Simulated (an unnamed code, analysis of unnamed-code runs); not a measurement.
# Si (Fd-3m): the host for defect calculations

Aim: the runs on the perfect crystal Si (Fd-3m) that a defect calculation needs first.

Program: the unnamed code. Level of theory: plane-wave PAW DFT, r2SCAN; relaxation of the host's cell and atoms, in the first sound run; inputs show where later runs differ. Results are calculated unless marked as measured.

**What experiment says.**

“Enhanced near-infrared absorber: two-step fabricated structured black silicon and its device application” (2018, pmc:6179974) reports for Si, diamond cubic, by absorptance spectroscopy with Tauc analysis (unstructured n-type silicon wafer, reference for black silicon, 300 K): band gap (indirect optical gap from Tauc plot of Kubelka-Munk function) 1.12 eV [Extrapolated Tauc tangent of Kubelka-Munk function at room temperature; phonon-assisted …].

Report form: the programs' logs are mostly left out.

### 1. The structure

Symmetry: Fd-3m, No. 227, cubic system. The conventional cell has a = 5.433 Å, b = 5.433 Å, c = 5.433 Å, α = 90.00°, β = 90.00°, γ = 90.00°. Nearest to Si lie 4 Si at 2.35 Å.

### 2. Host cell relaxation

Cell and atoms are relaxed together, until forces and stress fall under their thresholds.

cell/input.yaml

```yaml
crystal:
  lattice:
    - [0.0, 2.7163948, 2.7163948]
    - [2.7163948, 0.0, 2.7163948]
    - [2.7163948, 2.7163948, 0.0]
  atoms:
    - { symbol: Si, position: [0.0, 0.0, 0.0] }
    - { symbol: Si, position: [0.25, 0.25, 0.25] }
basis:
  ecutwfc: 500
  xc_grid: 2
hamiltonian:
  xc: r2scan
kpoints:
  mp_grid: { grid: [9, 9, 9] }
scf:
  occupations: { method: fixed }
  max_iter: 100
relax:
  f_tol: 0.005
  max_steps: 60
  cell: {}
output:
  forces: true
  stress: true
checkpoint:
  write: "../cell.run"
  compress: false
  write_wavefunctions: false
  write_every: 100000
```

The run is started by

```
$ dft run input.yaml --threads 12 --pin off --max-ram 56524MiB --backend cuda --events-out ev --progress --plain --runs-dir out
```

Run time: 1.8 s. Hardware: 1 × NVIDIA GB200 with 12 threads of Arm Neoverse V2, shared host; peak memory 1.1 GiB; 3.1 s of CPU time.

The steps of the relaxation:

| step | energy less that of the first step (eV) | largest force component (eV/Å) | pressure (GPa) | volume (Å³) |
| --- | --- | --- | --- | --- |
| 1 | 0.0000 | 0.0000 | 0.62 | 40.09 |
| 2 | -0.0005 | 0.0000 | 0.13 | 40.29 |
| 3 | -0.0005 | 0.0000 | 0.00 | 40.34 |
| 4* | -0.0005 | 0.0000 | 0.00 | 40.34 |

Relaxation steps marked * repeat the geometry before them on a plane-wave basis chosen anew for their cell, so energy and pressure can jump there.

| conventional cell, symmetrised | before | after | change |
| --- | --- | --- | --- |
| a (Å) | 5.433 | 5.444 | +0.2 % |
| b (Å) | 5.433 | 5.444 | +0.2 % |
| c (Å) | 5.433 | 5.444 | +0.2 % |
| volume (Å³/atom) | 20.04 | 20.17 | +0.6 % |

Final coordinates:

```cif
data_structure
_symmetry_space_group_name_H-M 'P 1'
_symmetry_Int_Tables_number 1
_cell_length_a 3.8497
_cell_length_b 3.8497
_cell_length_c 3.8497
_cell_angle_alpha 60.000
_cell_angle_beta 60.000
_cell_angle_gamma 60.000
_cell_volume 40.34
loop_
_atom_site_label
_atom_site_type_symbol
_atom_site_fract_x
_atom_site_fract_y
_atom_site_fract_z
_atom_site_occupancy
Si1 Si 0.00000 0.00000 0.00000 1
Si2 Si 0.25000 0.25000 0.25000 1
```

Numbers from this step:

* pressure: 8.95e-4 GPa

The relaxation ends with a pressure of 0.00 GPa.

### 3. Dielectric tensors of the host

The response to a uniform electric field gives the electronic dielectric tensor.

This step: plane-wave PAW DFPT, PBEsol; dielectric tensors, Born charges and zone-centre modes of the host (unnamed code).

eps/input.yaml

```yaml
crystal:
  lattice:
    - [0.0, 2.7221231153, 2.7221231153]
    - [2.7221231153, 0.0, 2.7221231153]
    - [2.7221231153, 2.7221231153, 0.0]
  atoms:
    - { symbol: Si, position: [0.0, 0.0, 0.0] }
    - { symbol: Si, position: [0.25, 0.25, 0.25] }
basis:
  ecutwfc: 420
hamiltonian:
  xc: pbesol
kpoints:
  mp_grid: { grid: [8, 8, 8] }
scf:
  occupations: { method: fixed }
  max_iter: 100
phonons:
  method: dfpt
  dielectric: true
  rigid_motions: translations
```

It took 5.6 s on 1 × NVIDIA GB200 with 12 threads; peak memory 1.6 GiB; 21 s of CPU time.

Electronic dielectric tensor:

```
13.32  0.00  0.00
 0.00 13.32  0.00
 0.00  0.00 13.32
```

Static dielectric tensor:

```
13.32  0.00  0.00
 0.00 13.32  0.00
 0.00  0.00 13.32
```

The electronic dielectric tensor is isotropic, 13.32. The static dielectric tensor is isotropic, 13.32.

### 4. Primitive cell on a dense mesh

A dense mesh gives the host's converged energy, against which the supercell's sampling is tested.

This step: plane-wave PAW DFT, r2SCAN; single point of the host's primitive cell on a dense mesh (unnamed code).

dense/input.yaml

```yaml
crystal:
  lattice:
    - [0.0, 2.7221231153, 2.7221231153]
    - [2.7221231153, 0.0, 2.7221231153]
    - [2.7221231153, 2.7221231153, 0.0]
  atoms:
    - { symbol: Si, position: [0.0, 0.0, 0.0] }
    - { symbol: Si, position: [0.25, 0.25, 0.25] }
basis:
  ecutwfc: 500
  xc_grid: 2
hamiltonian:
  xc: r2scan
kpoints:
  mp_grid: { grid: [9, 9, 9] }
scf:
  occupations: { method: fermi_dirac, width: 0.01 }
  max_iter: 80
```

It took 1.3 s on 1 × NVIDIA GB200 with 12 threads; peak memory 1 GiB; 1.6 s of CPU time.

### 5. Self-consistent run

This step: plane-wave PAW DFT, r2SCAN; single point of the defect-free supercell, a test of its k-points (unnamed code).

System of this step: Si (Fd-3m). The cell holds 216 atoms: 216 Si. Its edges and angles: a = 16.333 Å, b = 16.333 Å, c = 16.333 Å, α = 90.0°, β = 90.0°, γ = 90.0°.

pristine.sampling/input.yaml

```yaml
crystal:
  lattice:
    - [16.3327386918, 0.0, 0.0]
    - [0.0, 16.3327386918, 0.0]
    - [0.0, 0.0, 16.3327386918]
  atoms:
    - { symbol: Si, position: [0.0, 0.0, 0.0] }
    - { symbol: Si, position: [0.0, 0.1666666667, 0.1666666667] }
    - { symbol: Si, position: [0.1666666667, 0.0, 0.1666666667] }
    - { symbol: Si, position: [0.1666666667, 0.1666666667, 0.0] }
    - { symbol: Si, position: [0.0833333333, 0.0833333333, 0.0833333333] }
    - { symbol: Si, position: [0.0833333333, 0.25, 0.25] }
    - { symbol: Si, position: [0.25, 0.0833333333, 0.25] }
    - { symbol: Si, position: [0.25, 0.25, 0.0833333333] }
    - { symbol: Si, position: [0.0, 0.0, 0.3333333333] }
    - { symbol: Si, position: [0.0, 0.1666666667, 0.5] }
    - { symbol: Si, position: [0.1666666667, 0.0, 0.5] }
    - { symbol: Si, position: [0.1666666667, 0.1666666667, 0.3333333333] }
    - { symbol: Si, position: [0.0833333333, 0.0833333333, 0.4166666667] }
    - { symbol: Si, position: [0.0833333333, 0.25, 0.5833333333] }
    - { symbol: Si, position: [0.25, 0.0833333333, 0.5833333333] }
    - { symbol: Si, position: [0.25, 0.25, 0.4166666667] }
    - { symbol: Si, position: [0.0, 0.0, 0.6666666667] }
    - { symbol: Si, position: [0.0, 0.1666666667, 0.8333333333] }
    - { symbol: Si, position: [0.1666666667, 0.0, 0.8333333333] }
    - { symbol: Si, position: [0.1666666667, 0.1666666667, 0.6666666667] }
    - { symbol: Si, position: [0.0833333333, 0.0833333333, 0.75] }
    - { symbol: Si, position: [0.0833333333, 0.25, 0.9166666667] }
    - { symbol: Si, position: [0.25, 0.0833333333, 0.9166666667] }
    - { symbol: Si, position: [0.25, 0.25, 0.75] }
    - { symbol: Si, position: [0.0, 0.3333333333, 0.0] }
    - { symbol: Si, position: [0.0, 0.5, 0.1666666667] }
    - { symbol: Si, position: [0.1666666667, 0.3333333333, 0.1666666667] }
    - { symbol: Si, position: [0.1666666667, 0.5, 0.0] }
    - { symbol: Si, position: [0.0833333333, 0.4166666667, 0.0833333333] }
    - { symbol: Si, position: [0.0833333333, 0.5833333333, 0.25] }
[... 180 atom lines left out ...]
    - { symbol: Si, position: [0.8333333333, 0.6666666667, 0.8333333333] }
    - { symbol: Si, position: [0.8333333333, 0.8333333333, 0.6666666667] }
    - { symbol: Si, position: [0.75, 0.75, 0.75] }
    - { symbol: Si, position: [0.75, 0.9166666667, 0.9166666667] }
    - { symbol: Si, position: [0.9166666667, 0.75, 0.9166666667] }
    - { symbol: Si, position: [0.9166666667, 0.9166666667, 0.75] }
basis:
  ecutwfc: 500
  xc_grid: 2
hamiltonian:
  xc: r2scan
kpoints:
  mp_grid: { grid: [1, 1, 1] }
scf:
  occupations: { method: fermi_dirac, width: 0.01 }
  max_iter: 80
```

Run time: 3 s. Hardware: 1 × NVIDIA GB200 with 12 threads; peak memory 1.8 GiB; 5.7 s of CPU time.

Numbers from this step:

- energy over dense mesh: 0.01293 eV/atom

### 6. Summary of results

| Item | Value |
| --- | --- |
| primitive cell vectors, lengths | 3.850, 3.850, 3.850 Å |
| electronic dielectric constant | 13.32 |
| static dielectric constant | 13.32 |
| gap on the k-mesh of the response run (PBEsol) | 0.52 eV |
| energy an atom at the zone centre alone less that on the dense mesh | 0.013 eV |

**Reading.** Step 2: The cell grew by 0.6 % in volume. The k-mesh can miss the band edges, so this gap is an upper bound at this level. All at zero temperature.

Calculation against experiment:

| quantity | measured | r2SCAN |
| --- | --- | --- |
| band gap (gap on the k-mesh) (eV) | 1.12 | 0.78 (-0.34 eV) |

Measured values from pmc:6179974 (2018).

How well it matches: The band gap is off by -0.34 eV. Local and semilocal functionals usually give gaps below the measured ones. The computed gap is read on a k-mesh, which can miss the band edges. An optical gap can lie under the band gap by the exciton's binding. Zero-point and thermal motion shift the measured gap.

[Logs are printed without paths, hosts, clocks, repeated set-up lines and the standing remarks that a program may print on its own settings, such as how far it seeks lower states.]

[Hosts, paths, dates, database ids (printed as entryN), source tags and the programs' standing remarks are cut or masked in the printed files.]

[Runs of the host that timed out are not shown.]

[For some hosts the program warned that the k-mesh of the response run may be too coarse for force constants and the static dielectric constant; such warnings are not always shown.]

[The program warned that the k-mesh of a response run behind this text may be too coarse: force constants, and the static dielectric constant and all else formed from them, are not shown converged.]
